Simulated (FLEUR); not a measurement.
Entries from a set of simulations; values are calculated unless marked as measured.

### CaRhO3: parallel and opposed starts

Symmetry: Cmcm, No. 63, orthorhombic system. The conventional cell has a = 3.113 Å, b = 9.802 Å, c = 7.298 Å, α = 90.00°, β = 90.00°, γ = 90.00°. Nearest to Ca lie 8 O at 2.31 to 2.51 Å. Nearest to Rh lie 6 O at 1.97 to 2.03 Å. O has 2 Rh at 1.97 Å and 2 Ca at 2.31 Å nearest. O has 2 Rh at 2.03 Å and 3 Ca at 2.44 to 2.51 Å nearest. Farther neighbours and most contacts between anions are not listed.

* method: PBE with U = 2 eV on Rh d; all-electron FLAPW, Dirac cores, scalar-relativistic bands (and 1 further level or step)
* program: FLEUR MaX-R8.1
* settings of one run: kmax 4.4 1/bohr, gmax 13.2 1/bohr, muffin tin radii Ca: 2.8, Rh: 2.32, O: 1.31 bohr, lmax Ca: [10, 8], Rh: [8, 6], O: [6, 4], hist occupations, smearing width 0.05 eV, mixer Anderson, mixing 0.05, max iterations 120, stop 0.0001 me/bohr³, collinear spin, 8×8×4 k-mesh, double counting FLL, mesh matched on, starting moments 0 0 1 1 0 0 0 0 0 0 μB
* cost: 3 runs, 62 min in all on 8 MPI ranks of Arm Neoverse V1, shared host (the runs of this entry)
* notes: The run is spin-polarised, with a total moment of 2.00 μB a cell. Only 2 starts were tried; other patterns of signs, canted and longer-period orders were not.
* lowest state found: ferromagnetic (initial ferro ++)
* largest site spin moment: 0.572 μB
* next finished state: antiferromagnetic, 31.0 meV a seeded atom higher
* orbital moment on the atom of largest spin, along its spin (spin–orbit run): 0.170 μB

The lowest state found is ferromagnetic, reached from the start ferro ++, with moments up to 0.572 μB. The next finished state costs 31 meV a seeded atom.

[Hosts, paths, dates, database ids (printed as entryN), source tags and the programs' standing remarks are cut or masked in the printed files.]

[Where a cell is said to come from a database of computed structures, the database is the Materials Project.]
